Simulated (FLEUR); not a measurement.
# GdTe: parallel and opposed starts, part 2 of 3

Aim: find out whether GdTe carries moments, and which collinear order costs least.

FLEUR MaX-R8.1; PBE with U = 6.7 eV, J = 0.7 eV on Gd f; all-electron FLAPW, Dirac cores, scalar-relativistic bands.

So far, largest spin moment in the muffin-tin sphere (μB): step 2 (start 1: ferro +) 7.18.

### Step 3. Run 2 (antiferro q=(0,0,1/2) +-)

An opposed order shows whether neighbours prefer unlike signs.

The cell is doubled to 4 atoms to hold this order. The mesh is halved along the doubled vector, so that both cells sample the same points. The k list default-1 (kpts.xml, not shown) is a Γ-centred 6×6×3 mesh.

File inp.xml:

```
<?xml version="1.0" encoding="UTF-8" standalone="no"?>
<fleurInput fleurInputVersion="0.39">
   <comment>
      GdTe
   </comment>
   <calculationSetup>
      <cutoffs Kmax="3.6" Gmax="12.6" GmaxXC="12.6" numbands="0"/>
      <scfLoop itmax="130" minDistance="0.0001" maxIterBroyd="15" imix="Anderson" alpha="0.05" precondParam="0.7" spinf="2.0" sdNocoIR="T"/>
      <coreElectrons ctail="T" frcor="F" kcrel="0" coretail_lmax="0"/>
      <xcFunctional name="pbe" relativisticCorrections="F"/>
      <magnetism jspins="2"/>
      <soc l_soc="F" theta="0.0" phi="0.0" spav="F"/>
      <expertModes spex="0" secvar="F"/>
      <geometryOptimization l_f="F" forcealpha="1.0" forcemix="BFGS" epsdisp="0.00001" epsforce="0.00001"/>
      <ldaU l_linMix="F" mixParam="0.05" spinf="1.0"/>
   </calculationSetup>
   <cell>
      <bzIntegration valenceElectrons="68.0" mode="hist" fermiSmearingEnergy="0.00110248">
         <kPointListSelection listName="default-1"/>
         <xi:include xmlns:xi="http://www.w3.org/2001/XInclude" href="kpts.xml"> </xi:include>
      </bzIntegration>
      <xi:include xmlns:xi="http://www.w3.org/2001/XInclude" href="sym.xml"> </xi:include>
      <bulkLattice scale="1.0">
         <bravaisMatrix>
            <row-1>    0.0000000000000000     5.8825827481224611     5.8825827481224611</row-1>
            <row-2>    5.8825827481224611     0.0000000000000000     5.8825827481224611</row-2>
            <row-3>   11.7651654962449221    11.7651654962449221     0.0000000000000000</row-3>
         </bravaisMatrix>
      </bulkLattice>
   </cell>
   <atomSpecies>
      <species name="Gadolinium7.000" element="Gd" atomicNumber="64">
         <mtSphere radius="2.8" gridPoints="925" logIncrement="0.014"/>
         <atomicCutoffs lmax="10" lnonsphr="8"/>
         <electronConfig flipSpins="F">
            <coreConfig>(1s1/2) (2s1/2) (2p1/2) (2p3/2) (3s1/2) (3p1/2) (3p3/2) (4s1/2) (3d3/2) (3d5/2) (4p1/2) (4p3/2) (4d3/2) (4d5/2)</coreConfig>
            <valenceConfig>(5s1/2) (5p1/2) (5p3/2) (6s1/2) (4f5/2) (4f7/2) (5d3/2) (5d5/2)</valenceConfig>
            <stateOccupation state="(4f5/2)" spinUp="2.5" spinDown="0.5"/>
            <stateOccupation state="(4f7/2)" spinUp="4.0" spinDown="0.0"/>
            <stateOccupation state="(5d3/2)" spinUp="0.4" spinDown="0.0"/>
            <stateOccupation state="(5d5/2)" spinUp="0.6" spinDown="0.0"/>
         </electronConfig>
         <energyParameters s="6" p="6" d="5" f="4"/>
         <ldaU l="3" U="6.7" J="0.7" l_amf="F"/>
         <lo type="SCLO" l="0" n="5" eDeriv="0"/>
         <lo type="SCLO" l="1" n="5" eDeriv="0"/>
      </species>
      <species name="Gadolinium-7.000" element="Gd" atomicNumber="64">
         <mtSphere radius="2.8" gridPoints="925" logIncrement="0.014"/>
         <atomicCutoffs lmax="10" lnonsphr="8"/>
         <electronConfig flipSpins="F">
            <coreConfig>(1s1/2) (2s1/2) (2p1/2) (2p3/2) (3s1/2) (3p1/2) (3p3/2) (4s1/2) (3d3/2) (3d5/2) (4p1/2) (4p3/2) (4d3/2) (4d5/2)</coreConfig>
            <valenceConfig>(5s1/2) (5p1/2) (5p3/2) (6s1/2) (4f5/2) (4f7/2) (5d3/2) (5d5/2)</valenceConfig>
            <stateOccupation state="(4f5/2)" spinUp="0.5" spinDown="2.5"/>
            <stateOccupation state="(4f7/2)" spinUp="0.0" spinDown="4.0"/>
            <stateOccupation state="(5d3/2)" spinUp="0.0" spinDown="0.4"/>
            <stateOccupation state="(5d5/2)" spinUp="0.0" spinDown="0.6"/>
         </electronConfig>
         <energyParameters s="6" p="6" d="5" f="4"/>
         <ldaU l="3" U="6.7" J="0.7" l_amf="F"/>
         <lo type="SCLO" l="0" n="5" eDeriv="0"/>
         <lo type="SCLO" l="1" n="5" eDeriv="0"/>
      </species>
      <species name="Tellurium (Te)" element="Te" atomicNumber="52">
         <mtSphere radius="2.8" gridPoints="925" logIncrement="0.014"/>
         <atomicCutoffs lmax="10" lnonsphr="8"/>
         <electronConfig flipSpins="F">
            <coreConfig>(1s1/2) (2s1/2) (2p1/2) (2p3/2) (3s1/2) (3p1/2) (3p3/2) (4s1/2) (3d3/2) (3d5/2) (4p1/2) (4p3/2)</coreConfig>
            <valenceConfig>(5s1/2) (4d3/2) (4d5/2) (5p1/2) (5p3/2)</valenceConfig>
            <stateOccupation state="(5p1/2)" spinUp="0.666667" spinDown="0.666667"/>
            <stateOccupation state="(5p3/2)" spinUp="1.333333" spinDown="1.333333"/>
         </electronConfig>
         <energyParameters s="5" p="5" d="5" f="4"/>
         <lo type="SCLO" l="2" n="4" eDeriv="0"/>
      </species>
   </atomSpecies>
   <atomGroups>
      <atomGroup species="Gadolinium7.000">
         <relPos label="                   1">.0000000000 .0000000000 .0000000000</relPos>
         <force calculate="T" relaxXYZ="TTT"/>
      </atomGroup>
      <atomGroup species="Gadolinium-7.000">
         <relPos label="                   2">.0000000000 .0000000000 1.000/2.000</relPos>
         <force calculate="T" relaxXYZ="TTT"/>
      </atomGroup>
      <atomGroup species="Tellurium (Te)">
         <relPos label="                   3">1.000/2.000 1.000/2.000 1.000/4.000</relPos>
         <relPos label="                   4">1.000/2.000 1.000/2.000 -1.000/4.000</relPos>
         <force calculate="T" relaxXYZ="TTT"/>
      </atomGroup>
   </atomGroups>
   <output dos="F" band="F" slice="F">
      <bandDOS minEnergy="-.5*Htr" maxEnergy="0.5*Htr" sigma="0.015" storeEVData="T"/>
      <plotting iplot="0" polar="F">
         <plot TwoD="T" vec1="  1.0  0.0  0.0" vec2="  0.0  1.0  0.0" vec3="  0.0  0.0  1.0" zero="  0.0  0.0  0.0" file="plot"/>
      </plotting>
      <moessbauerParams electricFieldGradient="F" isomerShift="F" coreHyperfine="F" valenceHyperfine="F"/>
   </output>
</fleurInput>
```

File crystal.txt:

```
GdTe
&input film=F cartesian=F /
0.00000000000  3.11292873160  3.11292873160
3.11292873160  0.00000000000  3.11292873160
6.22585746320  6.22585746320  0.00000000000
1.8897261246
1.0 1.0 1.0

4
64 0.00000000000  0.00000000000  0.00000000000 : 7.000
64 0.00000000000  0.00000000000  0.50000000000 : -7.000
52 0.50000000000  0.50000000000  0.25000000000
52 0.50000000000  0.50000000000  0.75000000000

&kpt div1=6 div2=6 div3=3 gamma=T /
```

Started as:

```bash
$ OMP_NUM_THREADS=1 inpgen -f crystal.txt > inpgen.log  # inp.xml is then edited as shown
$ OMP_NUM_THREADS=1 mpirun -n 4 fleur_MPI > fleur.log
```

The log of the run:

```text
[banner, memory and clock lines left out]
Welcome to FLEUR        (www.flapw.de)
      MaX-Release 8.1          (www.max-centre.eu)

 ========== k-point set info ==========
 Selected k-point list: default-1
 k-point list type: mesh
 0 x 0 x 0
 Number of k points: 36

 ------------Calculation Setup---------------------------
 Number of PE/node        :            4
 Number of OMP-threads    :            1
 k-points in parallel     :            4
 pe's per k-point         :            1
 No of k-point loops      :            9
 Eigenvalue solver        :       lapack
 Number of basis functions:          703
 Approximate size of matrices (H+S) per k-point:         0.007 GB
 Iteration:     1   Distance:      20.41744294 me/bohr^3
 Iteration:     2   Distance:      19.47267977 me/bohr^3
 Iteration:     3   Distance:       1.99114537 me/bohr^3
 Iteration:     4   Distance:       0.49577923 me/bohr^3
 Iteration:     5   Distance:       0.37337606 me/bohr^3
 Iteration:     6   Distance:       0.09306534 me/bohr^3
 Iteration:     7   Distance:       0.08629260 me/bohr^3
 Iteration:     8   Distance:       0.03204392 me/bohr^3
 Iteration:     9   Distance:       0.01131793 me/bohr^3
 Iteration:    10   Distance:       0.00618961 me/bohr^3
 Iteration:    11   Distance:       0.00143398 me/bohr^3
 Iteration:    12   Distance:       0.00154522 me/bohr^3
 Iteration:    13   Distance:       0.00033195 me/bohr^3
 Iteration:    14   Distance:       0.00004518 me/bohr^3

 ********************************************************************
 Run finished successfully
 Stop message:
   all done
 ********************************************************************

--- out.xml (last complete iteration) ---
<iteration numberForCurrentRun="   14" overallNumber="   14">
         [... left out ...]
         <bandgap value="0.0000115152" units="eV"/>
         <sumValenceSingleParticleEnergies value="-29.3112146424" units="Htr"/>
         <FermiEnergy value="0.3439286475" units="Htr"/>
         <valenceDensity>
            <mtCharges spin="1">
               <mtCharge atomType="1" total="11.6111295" s="1.0678778" p="2.9849935" d="0.5785180" f="6.9771666"/>
               <mtCharge atomType="2" total="4.3752992" s="1.0529688" p="2.9576393" d="0.3209964" f="0.0410439"/>
               <mtCharge atomType="3" total="7.3717303" s="0.8077096" p="1.5159864" d="5.0395425" f="0.0066650"/>
            </mtCharges>
            <mtCharges spin="2">
               <mtCharge atomType="1" total="4.3752990" s="1.0529688" p="2.9576393" d="0.3209963" f="0.0410439"/>
               <mtCharge atomType="2" total="11.6111295" s="1.0678778" p="2.9849935" d="0.5785179" f="6.9771666"/>
               <mtCharge atomType="3" total="7.3717302" s="0.8077096" p="1.5159863" d="5.0395424" f="0.0066650"/>
            </mtCharges>
            <spinDependentCharge spin="1" total="34.0000003" interstitial="3.2701111" mtSpheres="30.7298893"/>
            <spinDependentCharge spin="2" total="33.9999997" interstitial="3.2701107" mtSpheres="30.7298889"/>
            <totalCharge value="68.0000000000"/>
         </valenceDensity>
         [... left out ...]
         <magneticMomentsInMTSpheres units="muBohr">
            <globalMagMoment atomType="1" vec="0.00000   0.00000   7.23583"/>
            <localMagMoment atomType="1" vec="0.00000   0.00000   7.23583"/>
            <globalMagMoment atomType="2" vec="0.00000   0.00000  -7.23583"/>
            <localMagMoment atomType="2" vec="0.00000   0.00000  -7.23583"/>
            <globalMagMoment atomType="3" vec="0.00000   0.00000   0.00000"/>
            <localMagMoment atomType="3" vec="0.00000   0.00000   0.00000"/>
         </magneticMomentsInMTSpheres>
         [... left out ...]
         <totalEnergy value="   -36155.1231677280" units="Htr">
            <sumOfEigenvalues value="   -22136.7277948898">
               <coreElectrons value="-22107.4165802474"/>
               <valenceElectrons value="-29.3112146424"/>
            </sumOfEigenvalues>
            <densityCoulombPotentialIntegral value="-60001.2815359206"/>
            <densityEffectivePotentialIntegral value="-61116.0696294666"/>
            <chargeDenXCDenIntegral value="-853.3362602292"/>
            <FockExchangeEnergyValence value="0.0000000000"/>
            <FockExchangeEnergyCore value="0.0000000000"/>
         [... left out ...]
            <dftUCorrection value="-1.5334860226"/>
            <tkbTimesEntropy value="0.0001523552"/>
            <freeEnergy value="-36155.1233200832"/>
            <extrapolationTo0K value="-36155.1232439056"/>
         </totalEnergy>
         [... left out ...]
         <ldaUDensityMatrixConvergence>
            <distance spin="1" distance="0.000001"/>
            <distance spin="2" distance="0.000001"/>
         </ldaUDensityMatrixConvergence>
         <densityConvergence units="me/bohr^3">
            <chargeDensity spin="1" distance="0.0000300366"/>
            <chargeDensity spin="2" distance="0.0000303062"/>
            <overallChargeDensity distance="0.0000451798"/>
            <spinDensity distance="0.0000400014"/>
         </densityConvergence>
      </iteration>
```

It took 52 s on 4 MPI ranks of Intel Xeon 6975P-C (Granite Rapids), shared host; peak memory 0.55 GiB; 3.5 min of CPU time.

Spin moment in the muffin-tin sphere by atom:

```csv
atom,spin moment in the muffin-tin sphere (μB)
Gd1,7.24
Gd2,-7.24
Te3,0.00
Te4,0.00
```

Numbers from this step:

* free energy: -983831.0254 eV
* program's band gap on this mesh (in a metal only a level spacing): 1.15e-5 eV
* magnetization: 0 μB
* final state: antiferromagnetic

It lies 29.3 meV a seeded atom under the first start, and its largest moment is 7.24 μB against 7.18 μB.

### Step 4. Order 3, typed as antiferro q=(0,1/2,1/2) +-

An opposed order shows whether neighbours prefer unlike signs.

This order needs a doubled cell of 4 atoms. The mesh is halved along the doubled vector, so that both cells sample the same points. The k list default-1 (kpts.xml, not shown) is a Γ-centred 6×3×6 mesh.

Edit inp.xml of step 3 so:

```diff
@@ -25,4 +25,4 @@
             <row-1>    0.0000000000000000     5.8825827481224611     5.8825827481224611</row-1>
-            <row-2>    5.8825827481224611     0.0000000000000000     5.8825827481224611</row-2>
-            <row-3>   11.7651654962449221    11.7651654962449221     0.0000000000000000</row-3>
+            <row-2>   11.7651654962449221     0.0000000000000000    11.7651654962449221</row-2>
+            <row-3>   11.7651654962449221     5.8825827481224611     5.8825827481224611</row-3>
          </bravaisMatrix>
@@ -82,3 +82,3 @@
       <atomGroup species="Gadolinium-7.000">
-         <relPos label="                   2">.0000000000 .0000000000 1.000/2.000</relPos>
+         <relPos label="                   2">.0000000000 1.000/2.000 .0000000000</relPos>
          <force calculate="T" relaxXYZ="TTT"/>
@@ -86,4 +86,7 @@
       <atomGroup species="Tellurium (Te)">
-         <relPos label="                   3">1.000/2.000 1.000/2.000 1.000/4.000</relPos>
-         <relPos label="                   4">1.000/2.000 1.000/2.000 -1.000/4.000</relPos>
+         <relPos label="                   3">1.000/2.000 .0000000000 1.000/2.000</relPos>
+         <force calculate="T" relaxXYZ="TTT"/>
+      </atomGroup>
+      <atomGroup species="Tellurium (Te)">
+         <relPos label="                   4">1.000/2.000 1.000/2.000 1.000/2.000</relPos>
          <force calculate="T" relaxXYZ="TTT"/>
```

File crystal.txt:

```
GdTe
&input film=F cartesian=F /
0.00000000000  3.11292873160  3.11292873160
6.22585746320  0.00000000000  6.22585746320
6.22585746320  3.11292873160  3.11292873160
1.8897261246
1.0 1.0 1.0

4
64 0.00000000000  0.00000000000  0.00000000000 : 7.000
64 0.00000000000  0.50000000000  0.00000000000 : -7.000
52 0.50000000000  0.00000000000  0.50000000000
52 0.50000000000  0.50000000000  0.50000000000

&kpt div1=6 div2=3 div3=6 gamma=T /
```

The log of the run:

```text
[banner, memory and clock lines left out]
Welcome to FLEUR        (www.flapw.de)
      MaX-Release 8.1          (www.max-centre.eu)

 ========== k-point set info ==========
 Selected k-point list: default-1
 k-point list type: mesh
 0 x 0 x 0
 Number of k points: 36

 [... set-up left out ...]
 Iteration:     1   Distance:      20.36188956 me/bohr^3
 Iteration:     2   Distance:      19.42241204 me/bohr^3
 Iteration:     3   Distance:       2.08243939 me/bohr^3
 Iteration:     4   Distance:       0.57727143 me/bohr^3
 Iteration:     5   Distance:       0.38306915 me/bohr^3
[...]
[... left out ...]
            <freeEnergy value="-36155.1213343775"/>
            <extrapolationTo0K value="-36155.1212554415"/>
         </totalEnergy>
         [... left out ...]
         <ldaUDensityMatrixConvergence>
            <distance spin="1" distance="0.000001"/>
            <distance spin="2" distance="0.000001"/>
         </ldaUDensityMatrixConvergence>
         <densityConvergence units="me/bohr^3">
            <chargeDensity spin="1" distance="0.0000359007"/>
            <chargeDensity spin="2" distance="0.0000359007"/>
            <overallChargeDensity distance="0.0000444738"/>
            <spinDensity distance="0.0000563695"/>
         </densityConvergence>
      </iteration>
```

Elapsed: 63 s, on 4 MPI ranks; peak memory 0.59 GiB.

Spin moment in the muffin-tin sphere by atom:

```csv
atom,spin moment in the muffin-tin sphere (μB)
Gd1,7.15
Gd2,-7.15
Te3,0.01
Te4,-0.01
```

This step gave:

```yaml
free_energy: -983830.9714 eV
program_s_band_gap_on_this_mesh_in_a_metal_only_a_level_spacing: 0 eV
magnetization: 0 μB
final_state: antiferromagnetic
```

It lies 2.24 meV a seeded atom under the first start, and its largest moment is 7.15 μB against 7.18 μB.

(Part 2 of 3 ends here.)

[Logs and program files are shortened in this print: banners, set-up blocks, solver, clock and traceback lines can be left out without a mark of their own.]

[Logs are printed without paths, hosts, clocks, repeated set-up lines and the standing remarks that a program may print on its own settings, such as how far it seeks lower states.]

[Hosts, paths, dates, database ids (printed as entryN), source tags and the programs' standing remarks are cut or masked in the printed files.]

[Where a cell is said to come from a database of computed structures, the database is the Materials Project.]
